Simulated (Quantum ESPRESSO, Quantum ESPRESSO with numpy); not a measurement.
# C (Diamond): gap against imposed strain, fitted and tested on a withheld row

System: C (Diamond), 2 C in the cell. From the study “C (Diamond) under uniaxial strain along [110]”.

Method: DFT PBEsol, scalar-relativistic, plane waves, GBRV ultrasoft pseudopotentials (Quantum ESPRESSO 7.5). Settings shared by all rows: cutoff 45 Ry, 8×8×8 k-mesh. Under compression the gap changes by -91 meV for each per cent of compression (line through 5 points, worst residual 2 meV). Under tension the gap changes by -196 meV for each per cent of tension (line through 5 points, worst residual 4 meV). The strain splits the valence top: the next level lies 47 meV below it at -1 % and 75 meV below it at +1 %. Without spin–orbit coupling, spacings that are not well above its splitting, and the hole masses, are not those of the real crystal. Semilocal functionals usually give gaps that are too small, and light masses that are too light along with them.

Strain along [110] imposed, the two axes across it free; first free axis [1-10], second [001].

Computed values, one withheld:

```
imposed strain  gap (eV)
         -0.02    3.8517
        -0.015    3.9010
         -0.01    3.9480
        -0.005    3.9926
             0         ?
         0.005    3.9421
          0.01    3.8455
         0.015    3.7455
          0.02    3.6425
```

Fit the rows given and predict the gap at imposed strain = 0.

**Law.** Strain of this kind splits degenerate edges, and another branch bounds the gap on each side of zero, so two straight lines meet in a kink at x = 0, where x is the imposed strain. In symbols, E_g = c0 + c1 min(x, 0) + c2 max(x, 0), with gap in eV.

**Fit.** Least squares on 8 rows gives c0 = 4.04218, c1 = 9.489 and c2 = -19.881.

```
imposed strain  computed      fit  computed − fit
         -0.02    3.8517  3.85240        -0.00070
        -0.015    3.9010  3.89985         0.00115
         -0.01    3.9480  3.94729         0.00071
        -0.005    3.9926  3.99473        -0.00213
         0.005    3.9421  3.94278        -0.00068
          0.01    3.8455  3.84337         0.00213
         0.015    3.7455  3.74397         0.00153
          0.02    3.6425  3.64456        -0.00206
```

The gap moves by -94.9 meV for each per cent of compression and by -199 meV for each per cent of tension.

**Prediction.** At imposed strain = 0 the law predicts 4.04218 eV. The computed value is 4.0346 eV, 0.00758 below the prediction (0.2 % of it). The row lies between fitted rows, so this is an interpolation. The miss is 5 times the rms residual of the fit, 0.00152.

So the prediction fails: the law follows the fitted rows but not this one.

Measured cost of this study's runs, whether or not they are used above (Quantum ESPRESSO's pw.x, PBEsol, C, 2 atoms, cutoff 45 Ry), all on 3 MPI ranks of Intel Xeon at 2.80GHz (Skylake/Cascade Lake), shared host:

| run | k-mesh | dense mesh | runs | wall time |
| --- | --- | --- | --- | --- |
| SCF | 8×8×8 | – | 4 | 2.1 to 3.6 s each |
| cell relaxation | 8×8×8 | – | 1 | 4.5 s |
| relaxation of atoms | 8×8×8 | – | 20 | 3.7 to 8.8 s each |
| states at fixed density | 16×16×16 | 16×16×16 | 1 | 12 s |
| bands at fixed density | – | – | 36 | 2.4 to 9.4 s each |
| states at fixed density | 8×8×8 | 8×8×8 | 8 | 3 to 3.8 s each |

Each time is that of one step. Some steps read the files of earlier runs, which need not all be listed here.

[Launcher and loader lines and one remark on files are left out of these logs.]

[Logs are printed without paths, hosts, clocks, repeated set-up lines and the standing remarks that a program may print on its own settings, such as how far it seeks lower states.]

[Hosts, paths, dates, database ids (printed as entryN), source tags and the programs' standing remarks are cut or masked in the printed files.]
